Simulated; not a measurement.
# Magnetic state of LiMnF4 from several starts, part 2 of 2

Wanted: the moments of LiMnF4 and the energy of each order that was tried.

Plane-wave spin-polarised DFT; first run at PBE with U = 4 eV on Mn d; each input names its own settings.

So far, largest site moment (μB): step 2 (order 1, typed as ferro +) 3.25; step 3 (order 2, typed as antiferro q=(1/2,1/2,1/2) +−) 3.24; step 4 (run 3 (antiferro q=(0,1/2,0) +−)) 3.25; step 5 (run 4 (antiferro q=(1/2,1/2,0) +−)) 3.25.

## Step 6: Order 5, typed as antiferro q=(0,1/2,1/2) +−

Level of this step: PBE with U = 4 eV on Mn d; plane-wave spin-polarised DFT, collinear, default PAW files, self-consistent single point.

To compare like with like, the orbital state of the lowest run so far is carried over.

The cell is doubled to 12 atoms to hold this order.

This run holds the same structure in another cell (a 9.010 → 4.505 Å, b 6.231 → 9.010 Å, c 3.107 → 5.472 Å, α 90.0 → 34.6°, β 90.0 → 92.0°, γ 46.2 → 92.5°).

input.yaml

```yaml
crystal:
  lattice:
    - [3.11572678, -3.25370924, 0.0]
    - [6.23145356, 6.50741848, 0.0]
    - [3.11572678, 3.25370924, 3.10680929]
  atoms:
    - { symbol: Li, position: [0.0, 0.0, 0.0] }
    - { symbol: Li, position: [0.0, 0.5, 0.0] }
    - { symbol: Mn, position: [0.5, 0.0, 0.5], spin: 4.5 }
    - { symbol: Mn, position: [0.5, 0.5, 0.5], spin: -4.5 }
    - { symbol: F, position: [0.69640434, 0.15179783, 0.0] }
    - { symbol: F, position: [0.69640434, 0.65179783, 0.0] }
    - { symbol: F, position: [0.30359566, 0.34820217, 0.0] }
    - { symbol: F, position: [0.30359566, 0.84820217, 0.0] }
    - { symbol: F, position: [0.20888689, 0.854443445, 0.5] }
    - { symbol: F, position: [0.20888689, 0.354443445, 0.5] }
    - { symbol: F, position: [0.79111311, 0.145556555, 0.5] }
    - { symbol: F, position: [0.79111311, 0.645556555, 0.5] }
magnetization:
  spin_polarized: true
kpoints:
  mp_grid: { grid: [5, 7, 7] }
hamiltonian:
  xc: pbe
  hubbard:
    occupation_matrices:
      a1_more:
        matrix:
          - [0.8021, 0.0, 0.0, 0.2762, 0.0]
          - [0.0, 0.9963, 0.0, 0.0, 0.0]
          - [0.0, 0.0, 0.9947, 0.0, 0.0]
          - [0.2762, 0.0, 0.0, 0.6021, 0.0]
          - [0.0, 0.0, 0.0, 0.0, 0.9956]
      a1_less:
        matrix:
          - [0.1065, 0.0, 0.0, -0.0954, 0.0]
          - [0.0, 0.0835, -0.0001, 0.0, 0.0]
          - [0.0, -0.0001, 0.1405, 0.0, 0.0]
          - [-0.0954, 0.0, 0.0, 0.1728, 0.0]
          - [0.0, 0.0, 0.0, 0.0, 0.0821]
    sites:
      - { site: 2, l: d, u_eff: 4.0, starting_ns: [{ spin: up, occupation_matrix: a1_more }, { spin: down, occupation_matrix: a1_less }] }
      - { site: 3, l: d, u_eff: 4.0, starting_ns: [{ spin: up, occupation_matrix: a1_less }, { spin: down, occupation_matrix: a1_more }] }
    projectors: ortho-atomic
scf:
  occupations: { method: fermi_dirac, width: 0.02 }
  lower_state_search: "off"
checkpoint:
  write: ground.run
  compress: false
  write_wavefunctions: false
  write_every: 100000
```

Launch:

```console
$ dft run input.yaml --threads 4 --pin off --max-ram 8192MiB --backend cpu --events-out ev --progress --plain --runs-dir out
```

Numbers of over 12 decimals in the logs are rounded to 6 here.

Log:

```text
[...]
Crystal: 12 atoms, lattice volume = 125.983 Å³
Basis set: ecut = 420 eV, 2467 PW (Γ)
Bands: 63, of which v1, the nominal top of the filled ones, is band 46 counted from 1 (45 counted from 0)
Symmetry: 4 space group operations
[...]
k-points: 72 of 245
[...]
Starting moments: Σ|m| = 9 μB on 2 of 12 sites
[...]
Free energy (F): -14679.755433 eV
[...]
Internal energy: -14679.755433 eV  (E = F + TS)
E sigma→0 (E₀):  -14679.755433 eV
Fermi energy:    4.847333 eV
[...]
--- Specified on-site occupations, and those of the state reported ---
  electrons in the specified blocks: 9.9524 specified, 9.9477 found
[...]
Occupation matrices written to <dir>
[key lines of the parts left out:]
SCF converged after 13 iterations
Magnetization: 0.0000 μB (46.0000 up, 46.0000 down)
```

The job ended after 9.7 s (4 threads of Intel Xeon Platinum 8559C (Emerald Rapids), shared host; peak memory 1.2 GiB).

The run ends antiferromagnetic, with moments up to 3.24 μB, 2.51 meV an atom above the first run in free energy.

## Step 7: Start 6: antiferro q=(0,0,1/2) +−

To compare like with like, the orbital state of the lowest run so far is carried over.

The cell is doubled to 12 atoms to hold this order.

This run holds the same structure in another cell (b 9.010 → 4.505 Å, c 5.472 → 6.214 Å, α 34.6 → 90.0°, β 92.0 → 90.0°).

input.yaml, the sections that differ from step 6:

```yaml
crystal:
  lattice:
    - [3.11572678, -3.25370924, 0.0]
    - [3.11572678, 3.25370924, 0.0]
    - [0.0, 0.0, 6.21361858]
  atoms:
    - { symbol: Li, position: [0.0, 0.0, 0.0] }
    - { symbol: Li, position: [0.0, 0.0, 0.5] }
    - { symbol: Mn, position: [0.5, 0.5, 0.25], spin: 4.5 }
    - { symbol: Mn, position: [0.5, 0.5, 0.75], spin: -4.5 }
    - { symbol: F, position: [0.69640434, 0.30359566, 0.0] }
    - { symbol: F, position: [0.69640434, 0.30359566, 0.5] }
    - { symbol: F, position: [0.30359566, 0.69640434, 0.0] }
    - { symbol: F, position: [0.30359566, 0.69640434, 0.5] }
    - { symbol: F, position: [0.20888689, 0.20888689, 0.25] }
    - { symbol: F, position: [0.20888689, 0.20888689, 0.75] }
    - { symbol: F, position: [0.79111311, 0.79111311, 0.25] }
    - { symbol: F, position: [0.79111311, 0.79111311, 0.75] }
kpoints:
  mp_grid: { grid: [6, 6, 4] }
# magnetization, hamiltonian, scf, checkpoint: as in step 6
```

Log:

```text
[...]
Crystal: 12 atoms, lattice volume = 125.983 Å³
Basis set: ecut = 420 eV, 2493 PW (Γ)
Bands: 63, of which v1, the nominal top of the filled ones, is band 46 counted from 1 (45 counted from 0)
Symmetry: 4 space group operations
k-points: 60 of 144
[...]
Starting moments: Σ|m| = 9 μB on 2 of 12 sites
[...]
Free energy (F): -14679.754185 eV
[...]
Internal energy: -14679.754185 eV  (E = F + TS)
E sigma→0 (E₀):  -14679.754185 eV
Fermi energy:    4.814394 eV
[...]
--- Specified on-site occupations, and those of the state reported ---
  electrons in the specified blocks: 9.9524 specified, 9.9475 found
[...]
Occupation matrices written to <dir>
[key lines of the parts left out:]
SCF converged after 13 iterations
Magnetization: 0.0000 μB (46.0000 up, 46.0000 down)
```

Run time: 17 s. Hardware: 4 threads; peak memory 1.1 GiB; 60 s of CPU time.

The run ends antiferromagnetic, with moments up to 3.24 μB, 2.61 meV an atom above the first run in free energy.

## Step 8: Run 7 (ferro +)

An open shell under U can end in several orbital states, so this order is run again from the occupation matrices of the lowest run so far.

input.yaml

```yaml
crystal:
  lattice:
    - [3.11572678, -3.25370924, 0.0]
    - [3.11572678, 3.25370924, 0.0]
    - [0.0, 0.0, 3.10680929]
  atoms:
    - { symbol: Li, position: [0.0, 0.0, 0.0] }
    - { symbol: Mn, position: [0.5, 0.5, 0.5], spin: 4.5 }
    - { symbol: F, position: [0.69640434, 0.30359566, 0.0] }
    - { symbol: F, position: [0.30359566, 0.69640434, 0.0] }
    - { symbol: F, position: [0.20888689, 0.20888689, 0.5] }
    - { symbol: F, position: [0.79111311, 0.79111311, 0.5] }
magnetization:
  spin_polarized: true
kpoints:
  mp_grid: { grid: [6, 6, 8] }
hamiltonian:
  xc: pbe
  hubbard:
    occupation_matrices:
      a1_more:
        matrix:
          - [0.8021, 0.0, 0.0, 0.2762, 0.0]
          - [0.0, 0.9963, 0.0, 0.0, 0.0]
          - [0.0, 0.0, 0.9947, 0.0, 0.0]
          - [0.2762, 0.0, 0.0, 0.6021, 0.0]
          - [0.0, 0.0, 0.0, 0.0, 0.9956]
      a1_less:
        matrix:
          - [0.1065, 0.0, 0.0, -0.0954, 0.0]
          - [0.0, 0.0835, -0.0001, 0.0, 0.0]
          - [0.0, -0.0001, 0.1405, 0.0, 0.0]
          - [-0.0954, 0.0, 0.0, 0.1728, 0.0]
          - [0.0, 0.0, 0.0, 0.0, 0.0821]
    sites:
      - { site: 1, l: d, u_eff: 4.0, starting_ns: [{ spin: up, occupation_matrix: a1_more }, { spin: down, occupation_matrix: a1_less }] }
    projectors: ortho-atomic
scf:
  occupations: { method: fermi_dirac, width: 0.02 }
  lower_state_search: "off"
checkpoint:
  write: ground.run
  compress: false
  write_wavefunctions: false
  write_every: 100000
```

Log:

```text
[...]
Crystal: 6 atoms, lattice volume = 62.992 Å³
Basis set: ecut = 420 eV, 1235 PW (Γ)
Bands: 32, of which v1, the nominal top of the filled ones, is band 23 counted from 1 (22 counted from 0)
Symmetry: 4 space group operations
k-points: 100 of 288
[...]
Starting moments: Σ|m| = 4.5 μB on 1 of 6 sites
[...]
Free energy (F): -7339.892755 eV
[...]
Internal energy: -7339.892755 eV  (E = F + TS)
E sigma→0 (E₀):  -7339.892755 eV
Fermi energy:    4.898086 eV
[...]
--- Specified on-site occupations, and those of the state reported ---
  electrons in the specified blocks: 4.9762 specified, 4.9761 found
[...]
Occupation matrices written to <dir>
[key lines of the parts left out:]
SCF converged after 14 iterations
Magnetization: 4.0000 μB (25.0000 up, 21.0000 down)
```

Elapsed: 7.9 s, on 4 threads; peak memory 0.67 GiB.

The run ends ferromagnetic, with moments up to 3.25 μB.

It ends on the same state as the earlier run of this order.

## Step 9: Run 8 (antiferro q=(1/2,1/2,1/2) +−)

The same order again, its shells started from the orbital state of the lowest run.

input.yaml

```yaml
crystal:
  lattice:
    - [6.23145356, -6.50741848, 0.0]
    - [6.23145356, 0.0, 0.0]
    - [3.11572678, -3.25370924, 3.10680929]
  atoms:
    - { symbol: Li, position: [0.0, 0.0, 0.0] }
    - { symbol: Li, position: [0.5, 0.0, 0.0] }
    - { symbol: Mn, position: [0.75, 0.5, 0.5], spin: 4.5 }
    - { symbol: Mn, position: [0.25, 0.5, 0.5], spin: -4.5 }
    - { symbol: F, position: [0.19640434, 0.30359566, 0.0] }
    - { symbol: F, position: [0.69640434, 0.30359566, 0.0] }
    - { symbol: F, position: [0.80359566, 0.69640434, 0.0] }
    - { symbol: F, position: [0.30359566, 0.69640434, 0.0] }
    - { symbol: F, position: [0.75, 0.20888689, 0.5] }
    - { symbol: F, position: [0.25, 0.20888689, 0.5] }
    - { symbol: F, position: [0.75, 0.79111311, 0.5] }
    - { symbol: F, position: [0.25, 0.79111311, 0.5] }
magnetization:
  spin_polarized: true
kpoints:
  mp_grid: { grid: [5, 5, 10] }
hamiltonian:
  xc: pbe
  hubbard:
    occupation_matrices:
      a1_more:
        matrix:
          - [0.8021, 0.0, 0.0, 0.2762, 0.0]
          - [0.0, 0.9963, 0.0, 0.0, 0.0]
          - [0.0, 0.0, 0.9947, 0.0, 0.0]
          - [0.2762, 0.0, 0.0, 0.6021, 0.0]
          - [0.0, 0.0, 0.0, 0.0, 0.9956]
      a1_less:
        matrix:
          - [0.1065, 0.0, 0.0, -0.0954, 0.0]
          - [0.0, 0.0835, -0.0001, 0.0, 0.0]
          - [0.0, -0.0001, 0.1405, 0.0, 0.0]
          - [-0.0954, 0.0, 0.0, 0.1728, 0.0]
          - [0.0, 0.0, 0.0, 0.0, 0.0821]
    sites:
      - { site: 2, l: d, u_eff: 4.0, starting_ns: [{ spin: up, occupation_matrix: a1_more }, { spin: down, occupation_matrix: a1_less }] }
      - { site: 3, l: d, u_eff: 4.0, starting_ns: [{ spin: up, occupation_matrix: a1_less }, { spin: down, occupation_matrix: a1_more }] }
    projectors: ortho-atomic
scf:
  occupations: { method: fermi_dirac, width: 0.02 }
  lower_state_search: "off"
checkpoint:
  write: ground.run
  compress: false
  write_wavefunctions: false
  write_every: 100000
```

Log:

```text
[...]
Crystal: 12 atoms, lattice volume = 125.983 Å³
Basis set: ecut = 420 eV, 2451 PW (Γ)
Bands: 63, of which v1, the nominal top of the filled ones, is band 46 counted from 1 (45 counted from 0)
Symmetry: 4 space group operations
k-points: 78 of 250
[...]
Starting moments: Σ|m| = 9 μB on 2 of 12 sites
[...]
Free energy (F): -14679.754879 eV
[...]
Internal energy: -14679.754879 eV  (E = F + TS)
E sigma→0 (E₀):  -14679.754879 eV
Fermi energy:    4.742255 eV
[...]
--- Specified on-site occupations, and those of the state reported ---
  electrons in the specified blocks: 9.9524 specified, 9.9476 found
[...]
Occupation matrices written to <dir>
[key lines of the parts left out:]
SCF converged after 13 iterations
Magnetization: 0.0000 μB (46.0000 up, 46.0000 down)
```

It took 12 s on 4 threads; peak memory 1.3 GiB; 42 s of CPU time.

The run ends antiferromagnetic, with moments up to 3.24 μB, 2.55 meV an atom above the first run in free energy.

It ends on the same state as the earlier run of this order.

## Step 10: The states side by side

Lowest of the starts tried; no proof of the ground state. Ranking, by row:

```
                 typed order        final state  order kept  energy over the lowest (meV an atom)  energy (meV a magnetic atom)  largest moment (μB)  net moment (μB a cell)  atoms
    antiferro q=(0,1/2,0) +-  antiferromagnetic         yes                                     0                             0                3.248                       0     12
                     ferro +      ferromagnetic         yes                                 0.074                         0.446                3.247                       4      6
  antiferro q=(1/2,1/2,0) +-  antiferromagnetic         yes                                 0.119                         0.712                3.246                       0     12
  antiferro q=(0,1/2,1/2) +-  antiferromagnetic         yes                                 2.581                         15.48                3.239                       0     12
antiferro q=(1/2,1/2,1/2) +-  antiferromagnetic         yes                                 2.627                         15.76                3.239                       0     12
    antiferro q=(0,0,1/2) +-  antiferromagnetic         yes                                 2.685                         16.11                3.238                       0     12
```

## Step 11: Check by the couplings

Couplings from a run on the lowest state (constrained moments), the nearest shells, then any above a tenth of the largest J:

```csv
pair,distance (Å),mean J (meV),range within the shell (meV)
Mn–Mn,3.11,5.13,0
Mn–Mn,4.50,-0.00555,0.021
Mn–Mn,5.47,0.0191,0
Mn–Mn,6.21,-0.051,0
Mn–Mn,6.23,-0.148,0
Mn–Mn,6.51,7.9e-4,0
Mn–Mn,6.96,-0.00161,0
Mn–Mn,7.21,-6.9e-4,0
```

With E = −Σ J e·e over ordered pairs, summed pair by pair out to 11.69 Å, the orders cost (meV a magnetic atom):

| typed order | self-consistent | from the couplings |
| --- | --- | --- |
| antiferro q=(0,1/2,0) +- | 0.0 | 0.0 |
| ferro + | 0.4 | 0.5 |
| antiferro q=(1/2,1/2,0) +- | 0.7 | 0.8 |
| antiferro q=(0,1/2,1/2) +- | 15.5 | 20.5 |
| antiferro q=(1/2,1/2,1/2) +- | 15.8 | 21.0 |
| antiferro q=(0,0,1/2) +- | 16.1 | 21.3 |

## Step 12: Results

```yaml
lowest_state_found: antiferromagnetic (typed antiferro q=(0,1/2,0) +−)
largest_site_moment_in_that_state: 3.25 μB
net_moment_a_cell_in_that_state: 0 μB
next_state: ferromagnetic, 0.446 meV a magnetic atom higher
```

In words: Of the runs that finished, the antiferromagnetic state from the start «antiferro q=(0,1/2,0) +−» lies lowest, with moments up to 3.25 μB, 0.45 meV a magnetic atom below the next, a ferromagnetic state. The two lowest states lie so close that the mesh, the functional or spin–orbit coupling could swap them. The moments on Mn change by no more than 1 % between the orders, so they keep their size. The couplings rank the orders as the self-consistent runs do; the largest miss is 5.21 meV, on an order at 15.8 meV.

**Limits.** The k meshes of the cells are not all equivalent, which blurs small differences. Only 6 distinct end states were reached, which is no proof of the ground state: further patterns and wavevectors are not in the ranking. The cell is a computed entry of a database, at its computed volume; whether it is the phase that this substance takes at low temperature was not checked, so the results belong to this structure alone. The program's own search for lower states was off in the run that this rests on.

[Logs and program files are shortened in this print: banners, set-up blocks, solver, clock and traceback lines can be left out without a mark of their own.]

[Logs are printed without paths, hosts, clocks, repeated set-up lines and the standing remarks that a program may print on its own settings, such as how far it seeks lower states.]

[Hosts, paths, dates, database ids (printed as entryN), source tags and the programs' standing remarks are cut or masked in the printed files.]

[Where a cell is said to come from a database of computed structures, the database is the Materials Project.]
